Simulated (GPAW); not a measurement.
## RbBr (Pm-3m): G0W0 with GPAW, start to end

Wanted: ground state, empty states, screening and self-energy for RbBr (Pm-3m).

Main program and level: GPAW 26.7.0; LDA and many-body steps on it, plane waves.

Most raw output is cut from this account.

### 1. Starting point

It takes space group Pm-3m (No. 221, cubic). The conventional cell has a = 4.126 Å, b = 4.126 Å, c = 4.126 Å, α = 90.00°, β = 90.00°, γ = 90.00°. Nearest to Rb lie 8 Br at 3.57 Å. Br has 8 Rb at 3.57 Å nearest. Farther neighbours and most contacts between anions are not listed.

The cell and positions are those that the Materials Project relaxed with its own functionals (PBE, PBE+U or r2SCAN), kept fixed. This is not the form that RbBr usually takes at ambient conditions.

### 2. Ground state

This step: GPAW 26.7.0; DFT, LDA, plane waves, PAW.

The ground-state density comes first.

run.py reads:

```python
import json
import numpy as np
from gpaw.mpi import world
from ase import Atoms
from gpaw import GPAW, PW, FermiDirac

atoms = Atoms(['Rb', 'Br'],
    cell=[[4.1260773000, 0.0000000000, 0.0000000000],
      [0.0000000000, 4.1260773000, 0.0000000000],
      [0.0000000000, 0.0000000000, 4.1260773000]],
    scaled_positions=[[0.0000000000, 0.0000000000, 0.0000000000],
      [0.5000000000, 0.5000000000, 0.5000000000]],
    pbc=(True, True, True))
calc = GPAW(mode=PW(450),
    xc='LDA',
    kpts={'size': (6, 6, 6), 'gamma': True},
    occupations=FermiDirac(0.001),
    nbands=-7,
    convergence={'density': 1e-6, 'bands': -3},
    maxiter=100,
    txt='gs.txt')
atoms.calc = calc
res = {'energy': atoms.get_potential_energy()}
kpts = calc.get_ibz_k_points()
res['kpts'] = kpts
res['eigenvalues'] = [calc.get_eigenvalues(kpt=k) for k in range(len(kpts))]
res['n_electrons'] = calc.get_number_of_electrons()
calc.write('gs.gpw')

if world.rank == 0:
    with open('result.json', 'w') as f:
        json.dump(res, f, default=lambda x: x.tolist())
```

The run is started by

```bash
$ mpirun -n 4 gpaw python run.py
```

It took 4.8 s on 4 MPI ranks of Arm Neoverse V1, shared host; peak memory 0.59 GiB.

Numbers from this step:

```
total energy               : -6.642 eV
gap                        : 3.678 eV
k of the valence top       : 0.5, 0.5, 0
k of the conduction bottom : 0, 0, 0
least direct gap           : 3.837 eV
```

The gap is indirect, with the least direct gap 0.16 eV higher.

### 3. Empty states on the mesh, 4×4×4 mesh, 461 bands

The sums over transitions need many empty states on a uniform mesh; this step solves for them.

run.py reads:

```python
import json
import numpy as np
from gpaw.mpi import world
from gpaw import GPAW

calc = GPAW('gs.gpw').fixed_density(kpts={'size': (4, 4, 4), 'gamma': True},
    parallel={'domain': 1, 'band': 1},
    txt='nscf.txt')
calc.diagonalize_full_hamiltonian(nbands=461)
calc.write('full.gpw', mode='all')
res = {}
kpts = calc.get_ibz_k_points()
res['kpts'] = kpts
res['eigenvalues'] = [calc.get_eigenvalues(kpt=k) for k in range(len(kpts))]
res['n_electrons'] = calc.get_number_of_electrons()

if world.rank == 0:
    with open('result.json', 'w') as f:
        json.dump(res, f, default=lambda x: x.tolist())
```

The run is started by

```bash
$ mpirun -n 4 gpaw python run.py
```

It took 17 s on 4 MPI ranks; peak memory 1.4 GiB.

This step gave:

```
gap                                                           : 3.678 eV
k of the valence top                                          : 0.5, 0.5, 0
k of the conduction bottom                                    : 0, 0, 0
least direct gap                                              : 3.837 eV
k points computed                                             : 10
lowest point of the top converged band, above the valence top : 189.7597 eV
```

On this mesh the gap is 3.678 eV.

### 4. Screening and self-energy, 4×4×4 mesh, 209 bands, screening to 120 eV

Now the one-shot GW correction: screening in the RPA, then the self-energy of the levels asked for.

This step: G0W0 on LDA, plane waves, PAW.

run.py reads:

```python
import json
import numpy as np
from gpaw.mpi import world
from gpaw.response.g0w0 import G0W0

gw = G0W0('full.gpw',
    filename='gw',
    kpts=[0, 7],
    bands=(6, 10),
    ecut=120,
    nbands=209,
    integrate_gamma='WS',
    ppa=True)
gw.calculate()
res = {mode: {k: v for k, v in r.items() if k != 'sigma_eskwn'}
       for mode, r in gw.all_results.items()}

if world.rank == 0:
    with open('result.json', 'w') as f:
        json.dump(res, f, default=lambda x: x.tolist())
```

The run is started by

```bash
$ mpirun -n 4 gpaw python run.py
```

It took 64 s on 4 MPI ranks; peak memory 1.2 GiB; 4.3 min of CPU time.

This step gave:

* G0W0 gap on the points computed: 6.194 eV
* least direct G0W0 gap on the computed points: 6.365 eV
* Z at the valence top: 0.8126
* Z at the conduction bottom: 0.8620
* starting gap on the mesh: 3.678 eV
* k of the valence top: 0.5, 0.5, 0
* k of the conduction bottom: 0, 0, 0

The gap on the mesh goes from 3.68 eV to 6.19 eV, a correction of +2.52 eV.

Limits: finite bands, cutoff and mesh; no spin-orbit coupling; coarse k mesh. v1 is the top filled band, c1 the lowest empty one. Levels before and after the correction, in eV, zero at the valence-band top of each column:

```
           conduction bottom  valence top
Kohn-Sham               3.68         0.00
     G0W0               6.19         0.00
```

```
                    level  energy (eV)
Kohn-Sham         Γ v2-v1       -0.158
Kohn-Sham            Γ c1        3.678
Kohn-Sham            Γ c2        5.319
Kohn-Sham  (0.5 0.5 0) v2       -1.079
Kohn-Sham  (0.5 0.5 0) v1        0.000
Kohn-Sham  (0.5 0.5 0) c1        4.994
Kohn-Sham  (0.5 0.5 0) c2        5.960
     G0W0         Γ v2-v1       -0.171
     G0W0            Γ c1        6.194
     G0W0            Γ c2        7.901
     G0W0  (0.5 0.5 0) v2       -1.212
     G0W0  (0.5 0.5 0) v1        0.000
     G0W0  (0.5 0.5 0) c1        7.544
     G0W0  (0.5 0.5 0) c2        8.662
```

### 5. Where the time went

Times are wall times on 4 MPI ranks of Arm Neoverse V1, shared host, good to a factor of about two.

```
                     step   time  share  memory (GiB)
             ground state  4.8 s    6 %          0.59
 empty states on the mesh   17 s   20 %           1.4
screening and self-energy   64 s   75 %           1.2
```

### 6. Summary of results

```
LDA gap              : 3.68 eV, indirect
G0W0 gap on the mesh : 6.19 eV
GW settings          : 4×4×4 mesh, 209 bands, screening to 120 eV, Godby-Needs plasmon pole
known limits         : not at the basis limit; no spin-orbit coupling; coarse k mesh
```

G0W0 moves the gap on the mesh from 3.68 eV to 6.19 eV (+2.52 eV), with Z of 0.81 and 0.86 at the edges. Only 2 of the mesh's irreducible points were corrected, so a valley elsewhere could overtake. The dearest step here is «screening and self-energy». Bands and cutoff are finite, so the gap is not at the basis limit. The miss can reach some tenths of an eV and take either sign; the mesh is an error of its own. These stock PAW sets were not made for GW; the filled d or f shell of Br lies in the frozen core, which bears on start and correction. In the G0W0 run levels were corrected at 2 k points alone, so a gap called «on the mesh» is the least over those, and an edge elsewhere would be missed. The 4×4×4 mesh is coarse for this cell, which bears on the long-range parts of exchange and screening. The many-body steps are scalar-relativistic: spin-orbit coupling is not in them.

[Paths, hosts, dates, memory and timing lines, banners, echoed tables and standing remarks are left out of the program output.]

[Logs are printed without paths, hosts, clocks, repeated set-up lines and the standing remarks that a program may print on its own settings, such as how far it seeks lower states.]

[Runs of the session that timed out or met a known fault of the program may be left out.]

[Hosts, paths, dates, database ids (printed as entryN), source tags and the programs' standing remarks are cut or masked in the printed files.]
